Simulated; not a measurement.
# ZnSe (Stilleite, F-43m): modes against biaxial strain in the (111) plane, part 2 of 2

Aim: how do the optical modes of ZnSe (Stilleite, F-43m) shift and split under this strain?

DFT PBE, scalar-relativistic, plane waves, PAW; PAW set soft_1.

So far, mean static dielectric tensor (ions relaxed, fixed cell): step 4 (zone-centre response at rest) 10.8; step 6 (strain 4 %) 12.1.

## 7. A member of the series: biaxial strain of -4 % in the (111) plane (continued)

The steps of the relaxation:

| step | energy less that of the first step (eV) | largest force component (eV/Å) | pressure (GPa) | volume (Å³) |
| --- | --- | --- | --- | --- |
| 1 | 0.0000 | 0.0511 | 4.14 | 44.22 |
| 2 | -0.0011 | 0.0260 | 3.73 | 44.45 |
| 3 | -0.0013 | 0.0013 | 3.58 | 44.52 |
| 4 | -0.0013 | 0.0000 | 3.59 | 44.51 |
| 5* | -0.0014 | 0.0001 | 3.59 | 44.51 |

Relaxation steps marked * repeat the geometry before them on a plane-wave basis chosen anew for their cell, so energy and pressure can jump there.

The run keeps the 6 symmetry operations that it works with, so distortions that break them were not tested.

| conventional cell, symmetrised | before | after | change |
| --- | --- | --- | --- |
| a (Å) | 3.891 | 3.891 | -0.0 % |
| b (Å) | 3.891 | 3.891 | -0.0 % |
| c (Å) | 10.117 | 10.182 | +0.6 % |
| volume (Å³/atom) | 22.11 | 22.25 | +0.6 % |

The atoms that moved most (Å, as changes of fractional coordinates times the final cell):

| atom | dx | dy | dz | length |
| --- | --- | --- | --- | --- |
| Zn1 | -0.006 | -0.006 | -0.006 | 0.011 |
| Se2 | 0.006 | 0.006 | 0.006 | 0.011 |

The relaxed structure:

```cif
data_structure
_symmetry_space_group_name_H-M 'P 1'
_symmetry_Int_Tables_number 1
_cell_length_a 4.0702
_cell_length_b 4.0702
_cell_length_c 4.0702
_cell_angle_alpha 57.115
_cell_angle_beta 57.115
_cell_angle_gamma 57.115
_cell_volume 44.51
loop_
_atom_site_label
_atom_site_type_symbol
_atom_site_fract_x
_atom_site_fract_y
_atom_site_fract_z
_atom_site_occupancy
Zn1 Zn 0.99613 0.99613 0.99613 1
Se2 Se 0.75387 0.75387 0.75387 1
```

Numbers from this step:

```yaml
pressure: 3.585 GPa
gap_on_the_k_mesh: 1.141 eV
volume_per_atom: 22.25 Å³
```

The largest force component left is 0.050 meV/Å.

## 8. Zone-centre modes of the member: biaxial strain of -4 % in the (111) plane

The zone-centre modes follow for biaxial strain of -4 % in the (111) plane, with the response to a field.

input.yaml reads:

```yaml
crystal:
  lattice:
    - [0.1250394216, 2.876701359, 2.876701359]
    - [2.876701359, 0.1250394216, 2.876701359]
    - [2.876701359, 2.876701359, 0.1250394216]
  atoms:
    - { symbol: Zn, position: [-0.0038681443, -0.0038681443, -0.0038681443] }
    - { symbol: Se, position: [0.7538681443, 0.7538681443, 0.7538681443] }
kpoints:
  mp_grid: { grid: [12, 12, 12] }
hamiltonian:
  xc: pbe
  pseudopotentials: { kind: paw, paw: { folder: soft_1 } }
scf:
  occupations: { method: fixed }
output:
  eigenvalues: true
phonons:
  method: dfpt
  dielectric: true
  rigid_motions: translations
```

Launch:

```bash
$ dft run input.yaml --threads 4 --pin off --max-ram 10240MiB --backend cpu --events-out ev --progress --plain --runs-dir out
```

Wall time 2.3 min (4 threads of AMD EPYC (Zen 3), shared host); peak memory 1.7 GiB; 7.9 min of CPU time.

Numbers from this step:

* sum-rule residual before enforcement: 1.63e-4 eV/Å²
* miss of the charge sum rule: 2.78e-4 e
* estimated error of the dielectric tensor: 0.02096
* estimated error of the Born charges: 0.01680 e
* highest optical mode at the zone centre (no LO-TO term): 214.8 cm⁻¹
* lowest optical zone-centre mode: 208.5 cm⁻¹
* mean high-frequency dielectric constant: 7.308
* largest Born charge (third of the trace): 2.024 e
* mean static dielectric constant: 10.12
* top of the zone-centre spectrum with the field: 250.2 cm⁻¹

Without the LO-TO term. Patterns of degenerate modes are one choice out of their space. Modes at Γ, with each element's share of the kinetic energy:

| mode | frequency (cm⁻¹) | symmetry | Zn % | Se % |
| --- | --- | --- | --- | --- |
| 1 | 0.0 | acoustic | 45 | 55 |
| 2 | 0.0 | acoustic | 45 | 55 |
| 3 | 0.0 | acoustic | 45 | 55 |
| 4 | 208.5 | A1 | 55 | 45 |
| 5 | 214.8 | E | 55 | 45 |
| 6 | 214.8 | E | 55 | 45 |

Transverse modes. Lines of the infrared spectrum (strongest = 100):

| position (cm⁻¹) | label | relative intensity |
| --- | --- | --- |
| 208 | A1 | 62 |
| 215 | E | 100 |

Without the LO-TO term the lowest optical mode is real, 208 cm⁻¹, and the highest lies at 214.8 cm⁻¹.

The log warns of the k mesh: “the force constants stand on the 12×12×12 k-mesh, whose period is 12.26 times the interband length at k = (0.0000, 0.0000, 0.0000), direct gap 1.141 eV, under 14: take them and everything formed from them as unconverged”. So the frequencies of this run count as unconverged too.

## 9. The series together

The members are set side by side, also those not shown above.

Stress is positive in compression; energies are extrapolated to zero smearing, and E0 is that at rest; the axis is the normal of the plane; the edges not held and the atoms are relaxed in each cell. State of the crystal along the series:

| strain (%) | in-plane stress (GPa) | free strain along [111] (%) | E - E0 (meV/atom) | gap on mesh (eV) | ε∞ along the axis | ε∞ across the axis, mean | ε0 along the axis | ε0 across the axis, mean | largest Born charge in size, a third of the trace (e) |
| --- | --- | --- | --- | --- | --- | --- | --- | --- | --- |
| -4 | 5.378 | 2.544 | 30.17 | 1.141 | 7.572 | 7.176 | 10.92 | 9.727 | 2.024 |
| -3 | 3.925 | 1.886 | 16.7 | 1.169 | 7.484 | 7.196 | 10.86 | 9.908 | 2.041 |
| -2 | 2.543 | 1.243 | 7.301 | 1.178 | 7.42 | 7.236 | 10.82 | 10.14 | 2.059 |
| -1 | 1.235 | 0.6171 | 1.797 | 1.17 | 7.378 | 7.292 | 10.79 | 10.43 | 2.079 |
| 0 | 0.007079 | 0 | 0 | 1.15 | 7.362 | 7.362 | 10.76 | 10.76 | 2.1 |
| 1 | -1.144 | -0.5859 | 1.698 | 1.042 | 7.361 | 7.448 | 10.74 | 11.17 | 2.123 |
| 2 | -2.21 | -1.159 | 6.678 | 0.9435 | 7.383 | 7.545 | 10.72 | 11.64 | 2.145 |
| 3 | -3.193 | -1.712 | 14.72 | 0.8583 | 7.423 | 7.652 | 10.71 | 12.19 | 2.169 |
| 4 | -4.091 | -2.249 | 25.6 | 0.7907 | 7.473 | 7.77 | 10.68 | 12.83 | 2.192 |

Without the LO-TO term; optical modes are counted from below at rest and tracked from member to member by their patterns, and modes that stay within 0.3 cm⁻¹ of each other stand once; labels, where given, are those at rest; the edges not held and the atoms are relaxed in each cell. Optical modes along the series:

| strain (%) | optical mode 1 T2, doublet (cm⁻¹) | optical mode 2 T2, singlet (cm⁻¹) |
| --- | --- | --- |
| -4 | 214.8 | 208.5 |
| -3 | 210.6 | 204.1 |
| -2 | 205.8 | 200.4 |
| -1 | 200.4 | 197.2 |
| 0 | 194.6 | 194.6 |
| 1 | 188.4 | 192.6 |
| 2 | 181.7 | 191.2 |
| 3 | 174.8 | 190.2 |
| 4 | 167.4 | 189.9 |

Value and slope at zero strain of a cubic (a lower polynomial where under five rows exist) through the rows within 2 % of rest. Slopes at rest:

| mode | frequency (cm⁻¹) | shift per percent of strain (cm⁻¹) | shift per GPa of compressive stress (cm⁻¹) |
| --- | --- | --- | --- |
| optical mode 1 T2, doublet | 194.6 | -6.04 | 5.08 |
| optical mode 2 T2, singlet | 194.6 | -2.27 | 1.91 |

## 10. What came out

```json
{
 "members": "9",
 "highest optical mode at the zone centre (no LO-TO term), at rest": "194.6 cm⁻¹",
 "biaxial modulus in the (111) plane": "119 GPa",
 "optical mode 1 T2, doublet, shift per percent": "-6.04 cm⁻¹",
 "optical mode 2 T2, singlet, shift per percent": "-2.27 cm⁻¹"
}
```

The stress changes by 1.19 GPa for each percent, a biaxial modulus of 119 GPa in the (111) plane. For each percent the free edge responds with -0.60 %. The strain lowers the symmetry: the level at 194.6 cm⁻¹ splits, into 214.8 and 208.5 cm⁻¹ at -4 %. Within 2 % of rest optical mode 2 T2, singlet bends away from a straight line, so a single slope holds only near rest. The fastest shift in the table of slopes is -6.0 cm⁻¹ for each percent (optical mode 1 T2, doublet), or 5.1 cm⁻¹ for each GPa of compressive stress. For small strain, the measured shift of a line that Raman or infrared light can see, divided by its slope, estimates the stress, if the state of stress is of this kind. For infrared-active modes these slopes hold for the transverse lines; longitudinal ones carry the field and shift otherwise. With the field response the log warns that the k mesh is coarse for the force constants too, so the frequencies are to be taken as unconverged. These are harmonic frequencies at zero temperature: anharmonic shifts, linewidths and thermal expansion are left out. Only the zone centre was solved, so an instability at another wavevector cannot show here.

[Logs are printed without paths, hosts, clocks, repeated set-up lines and the standing remarks that a program may print on its own settings, such as how far it seeks lower states.]

[Hosts, paths, dates, database ids (printed as entryN), source tags and the programs' standing remarks are cut or masked in the printed files.]
